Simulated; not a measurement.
**Al2CdS4 (I-4), supercell: what relaxation changes, and what the functional changes**

The script relaxes the structure on one functional and then asks how far other functionals disagree on that geometry.

Calculated with an electronic-structure code; Kohn-Sham DFT, LDA, PAW set soft_1, plane waves; other functionals as single points.

### 1. Starting point

The cell holds 56 atoms: 16 Al, 8 Cd and 32 S. Cell: a = 11.128 Å, b = 11.128 Å, c = 10.320 Å, α = 90.0°, β = 90.0°, γ = 90.0°. Al2CdS4 (I-4, entry of the Crystallography Open Database) (cell 5.564, 5.564, 10.32, 90, 90, 90), 2 x 2 x 1 conventional cells; every coordinate displaced by a Gaussian of 0.08 A.

### 2. Script and output

The script builds the cell with ASE, from fixed seeds where it draws at random, so the run can be repeated from this text alone. The cell is 10.3 Å or more across in its periodic directions, and the Γ point alone is taken as a first sampling. A smearing of 0.025 eV is typed, for levels that come near the Fermi level; it changes nothing where a wide gap is open. The PAW files are read from a folder beside the script (unnamed code's set soft_1), and the density starts from superposed atoms. These files were made with PBE and serve the other functionals as an approximation. No cutoff is typed, so the potentials' recommended one is used (420 eV, 500 eV under r2SCAN). Relaxations have a force tolerance of 0.05 eV/Å and at most 150 steps, with the cell free. Other functionals then run as single points, where residual forces and pressure hint at how far their own minimum lies, scaled by the stiffness.

Input file workflow.py:

```python
import time
import warnings
import numpy as np
from ase.neighborlist import neighbor_list
from ase.spacegroup import crystal
import dft as az

warnings.simplefilter("ignore", az.DeckWarning)
u = crystal(['Al', 'Al', 'Cd', 'S'], [[0, 0.5, 0.25], [0, 0, 0], [0.5, 0.5, 0], [0.25, 0.24, 0.13]],
            spacegroup=82, setting=1, cellpar=[5.564, 5.564, 10.32, 90, 90, 90])
atoms = u.repeat([2, 2, 1])
atoms.rattle(0.08, seed=40109)
atoms.wrap()
bond_cut = {('S', 'Al'): 3.01, ('S', 'Cd'): 2.98}  # longest bond (A)
print("formula", atoms.get_chemical_formula(mode="reduce") if len(atoms) < 20 else atoms.get_chemical_formula())
print("cell (A, deg)", np.round(atoms.cell.cellpar(), 3))

def setup(atoms):
    return (
        az.Crystal.from_ase(atoms)
        .calculation()
        .functional("lda")
        .pseudopotentials("paw", paw={"folder": "./paw"}, xc_functional="pbe")
        .kpoints(1, 1, 1)
        .occupations("gaussian", width=0.025)
    )

def relaxed(atoms):
    steps = []
    calc = setup(atoms).relax(force_tolerance=0.05, max_steps=150, cell=True).forces()
    keep = lambda event: steps.append(event["data"]) if event["event"] == "relax_step" and event["data"].get("accepted", True) else None
    try:
        az.Session.from_yaml(calc.to_yaml()).plan(threads=4).execute(on_event=keep)
    except az.NonConvergedError as error:
        print("relaxation stopped at the step limit:", str(error).split(". ")[0])
    final = atoms.copy()
    final.set_cell(steps[-1].get("cell_ang", atoms.cell))
    final.positions = steps[-1]["positions_ang"]
    print(f"{len(steps)} steps, energy change {steps[-1]['lagrangian_ev'] - steps[0]['lagrangian_ev']:+.3f} eV, largest force component {steps[-1]['allowed_force_max_ev_ang']:.3f} eV/A", flush=True)
    return final

def gap_of(report):
    e = np.concatenate(report["eigenvalues_ev"]); f = np.concatenate(report["occupations"])
    f = f / f.max()  # a half-filled level counts on both sides, so the gap is then zero
    return e[f > 0.3].max(), e[f < 0.7].min()

free = atoms.copy()
free.set_constraint()
before = setup(free).forces().band_table().stress().run(threads=4).report
start = time.time()
final = relaxed(atoms)
final.set_constraint()
print(f"relaxation took {time.time() - start:.0f} s; cell now", final.cell.cellpar().round(3))
after = setup(final).forces().band_table().stress().run(threads=4).report
print("              F (eV/atom)  largest force  gap (eV)  P (GPa)")
for name, r in (("as built", before), ("relaxed", after)):
    homo, lumo = gap_of(r)
    print(f"{name:12s} {r['free_energy_ev'] / len(atoms):12.5f} {np.linalg.norm(r['forces_ev_ang'], axis=1).max():14.3f} {max(lumo - homo, 0):9.3f} {np.trace(r['stress_gpa']) / 3:8.2f}")

def bonds(a):
    i, j, d = neighbor_list("ijd", a, bond_cut)
    pair = np.array(["-".join(sorted(p)) for p in zip(np.array(a.symbols)[i], np.array(a.symbols)[j])])
    return {str(p): (int((pair == p).sum() // 2), round(float(d[pair == p].mean()), 3), round(float(d[pair == p].std()), 3)) for p in sorted(set(pair))}

print("bonds as built (count, mean, spread):", bonds(atoms))
print("bonds relaxed:                       ", bonds(final))
print("other functionals on the relaxed geometry")
print("    functional  rms force (eV/A)  gap (eV)  P (GPa)  time (s)")
for xc, vdw in [("rpbe", None), ("pbe", "d4"), ("r2scan", "d4"), ("pbe0", None)]:
    start = time.time()
    try:
        r = setup(final).functional(xc, dispersion=vdw or 'none').forces().band_table().stress().run(threads=4).report
    except az.DftError as error:
        print(xc, 'failed:', str(error)[:110])
        continue
    homo, lumo = gap_of(r)
    print(f"{xc + ('+' + vdw if vdw else ''):>14s} {np.sqrt(np.mean(np.square(r['forces_ev_ang']))):17.3f} {max(lumo - homo, 0):9.3f} {np.trace(r['stress_gpa']) / 3:8.2f} {time.time() - start:9.1f}", flush=True)
```

Run with:

```bash
$ python workflow.py
```

Output:

```text
formula Al16Cd8S32
cell (A, deg) [11.128 11.128 10.32  90.    90.    90.   ]
5 steps, energy change -8.842 eV, largest force component 0.020 eV/A
relaxation took 26 s; cell now [10.924 10.917 10.106 89.984 90.022 90.008]
              F (eV/atom)  largest force  gap (eV)  P (GPa)
as built      -1803.91486          4.289     1.923    -3.26
relaxed       -1804.07275          0.023     2.835     0.00
bonds as built (count, mean, spread): {'Al-S': (64, 2.363, 0.119), 'Cd-S': (32, 2.424, 0.078)}
bonds relaxed:                        {'Al-S': (64, 2.246, 0.002), 'Cd-S': (32, 2.497, 0.001)}
other functionals on the relaxed geometry
    functional  rms force (eV/A)  gap (eV)  P (GPa)  time (s)
          rpbe             0.111     3.255     6.71       7.0
        pbe+d4             0.092     3.096     2.14       7.8
     r2scan+d4             0.080     3.668     2.22      25.7
          pbe0             0.080     4.985     2.93     135.3
```

Run time: 3.6 min. Hardware: 4 threads of Intel Xeon Platinum 8375C at 2.90GHz (Ice Lake), shared host; peak memory 2.9 GiB.

### 3. Analysis

```csv
cell as run,before,after,change
a (Å),11.128,10.924,-1.8 %
b (Å),11.128,10.917,-1.9 %
c (Å),10.320,10.106,-2.1 %
α (°),90.00,89.98,-0.0 %
β (°),90.00,90.02,+0.0 %
volume (Å³/atom),22.82,21.52,-5.7 %
```

The atoms that moved most (Å, as changes of fractional coordinates times the final cell):

| atom | dx | dy | dz | length |
| --- | --- | --- | --- | --- |
| S12 | 0.206 | 0.022 | 0.246 | 0.321 |
| Al30 | -0.224 | 0.199 | -0.077 | 0.310 |
| S37 | -0.070 | 0.246 | -0.133 | 0.288 |
| S7 | -0.277 | -0.020 | 0.050 | 0.282 |
| S53 | -0.194 | 0.111 | 0.139 | 0.263 |
| S10 | 0.204 | -0.134 | -0.051 | 0.249 |
| S35 | -0.208 | -0.121 | -0.005 | 0.241 |
| S25 | -0.129 | -0.146 | -0.090 | 0.215 |

These labels count atoms from 1, where the script counts from 0.

### 4. What came out

| Property | Result |
| --- | --- |
| energy gained by relaxing | 158 meV/atom |
| largest force | 4.3 → 0.023 eV/Å |
| gap on the mesh | 1.92 → 2.84 eV |
| pressure | -3.26 → 0.00 GPa |
| residual force on the relaxed geometry | 0.080 eV/Å (r2SCAN+D4) to 0.11 eV/Å (RPBE) |
| gap under the other functionals | 3.10 eV (PBE+D4) to 4.98 eV (PBE0) |
| pressure under the other functionals | 2.1 GPa (PBE+D4) to 6.7 GPa (RPBE), against 0.0 GPa for the relaxing one |

Relaxing lowers the energy by 158 meV/atom over 5 accepted steps, the start counted, which includes undoing the random displacements of the start. The cell shrank by 5.7 % in volume. Mean bond lengths within the typed cutoffs (spread in brackets): Al-S 2.363 (0.119) → 2.246 (0.002) Å; Cd-S 2.424 (0.078) → 2.497 (0.001) Å. Relaxing widens the gap by 0.91 eV. On that geometry RPBE leaves the largest residual forces, 0.11 eV/Å r.m.s. against 0.0059 for the functional that relaxed it. The other functionals move the gap by up to 2.1 eV, against 0.91 eV for the relaxation. Part of the relaxation's effect on the gap and on the spread of bonds only undoes the random displacements. Unless the band edges fold onto the sampled k-points, the gap at this level is narrower than the printed one, by up to an eV in wide bands, and a small gap may close. Local and semilocal functionals put gaps too low. The files' partial waves and projectors were made with PBE, which enters the differences between functionals, as does r2SCAN's higher cutoff. The hybrid runs on one k-point, and its convergence with cell size wasn't tested, so its results are rough. LDA overbinds, weakly bound solids most, which accounts for much of the shrinkage. The k-sampling is coarse for a crystal this narrow and wasn't tested: pressures can be off by a GPa or more, gaps can be off by tenths of an eV or more and small forces by their own size; differences on the same mesh are the more reliable part, a hybrid's apart. The cell was relaxed on a coarse mesh, which biases the volume. Notices that the program raised in these runs, those on memory apart (the script silences some of them): stress exchange threshold loose and stress SCF threshold loose.

[Logs are printed without paths, hosts, clocks, repeated set-up lines and the standing remarks that a program may print on its own settings, such as how far it seeks lower states.]

[Hosts, paths, dates, database ids (printed as entryN), source tags and the programs' standing remarks are cut or masked in the printed files.]

[Scripts of this kind were picked in part by their result: those with far moves, changed bonds, near-zero gaps or large misses at database cells are mostly left out.]
